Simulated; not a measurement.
## TiB2 (P6/mmm): pressure against volume, fitted and tested on a withheld row

System: TiB2 (P6/mmm), 2 B and 1 Ti in the cell. From the study “TiB2 (P6/mmm): zone-centre modes under pressure”.

Method: DFT PBEsol, scalar-relativistic, plane waves, PAW; PAW set soft_1. Settings shared by all rows: cutoff 420 eV. The PAW files were made for PBE; the program adapts parts of them to the functional of the run, but their partial waves stay those of PBE, an approximation that was not tested in this session. Only the zone centre was solved, so an instability at another wavevector cannot show here.

Each row is one cell with its response, relaxed at fixed volume as far as symmetry leaves anything free; energies are extrapolated to zero smearing, and E0 is that at rest; shape and atoms are relaxed in each cell where symmetry leaves them free; all runs use 15×15×16 k points and Methfessel-Paxton smearing of 0.2 eV.

Results; the value marked ? is withheld:

| volume (Å³/atom) | pressure (GPa) |
| --- | --- |
| 7.5324 | ? |
| 7.6998 | 25.84 |
| 7.8672 | 18.39 |
| 8.0346 | 11.65 |
| 8.2019 | 5.54 |
| 8.2856 | 2.70 |
| 8.3693 | 0.00 |
| 8.5367 | -5.03 |
| 8.7041 | -9.58 |
| 8.8715 | -13.71 |

Choose a law, fit it, and give the withheld pressure (volume = 7.5324 Å³/atom).

**Law.** The bulk modulus is B = −dP/d ln V, and it changes with volume, so the pressure is fitted as a parabola in u = ln(V/8.2856). In symbols, P = c0 + c1 u + c2 u², with pressure in GPa.

**Fit.** Least squares on 9 rows gives c0 = 2.6969, c1 = -275.954 and c2 = 533.041.

| volume (Å³/atom) | u | computed | fit | computed − fit |
| --- | --- | --- | --- | --- |
| 7.6998 | -0.073325 | 25.84 | 25.797 | 0.043 |
| 7.8672 | -0.051817 | 18.39 | 18.427 | -0.037 |
| 8.0346 | -0.030762 | 11.65 | 11.690 | -0.040 |
| 8.2019 | -0.010153 | 5.54 | 5.554 | -0.014 |
| 8.2856 | 0 | 2.70 | 2.697 | 0.003 |
| 8.3693 | 0.010051 | 0.00 | -0.023 | 0.023 |
| 8.5367 | 0.029855 | -5.03 | -5.067 | 0.037 |
| 8.7041 | 0.049275 | -9.58 | -9.607 | 0.027 |
| 8.8715 | 0.068325 | -13.71 | -13.669 | -0.041 |

At V = 8.2856, where u = 0, the slope gives B = −dP/d ln V = 276 GPa. The fit crosses zero pressure at u = 0.00996, V = 8.369 Å³/atom.

**Prediction.** At volume = 7.5324 Å³/atom, u = -0.095305, so the law predicts 33.838 GPa. The computed value is 34.07 GPa, 0.232 above the prediction (0.7 % of it). The row lies beyond the fitted rows, so this is an extrapolation. The miss is 7.2 times the rms residual of the fit, 0.032.

Measured cost of this study's runs, whether or not they are used above (PBEsol, TiB2, 3 atoms, cutoff 420 eV), all on 4 threads of AMD EPYC 7B13 (Zen 3), shared host:

| run | k-mesh | runs | wall time |
| --- | --- | --- | --- |
| cell relaxation | 15×15×14 | 1 | 6.7 s |
| cell relaxation | 15×15×16 | 10 | 4 to 7.3 s each |
| DFPT phonons | 15×15×16 | 10 | 19 to 24 s each |

[Hosts, paths, dates, database ids (printed as entryN), source tags and the programs' standing remarks are cut or masked in the printed files.]
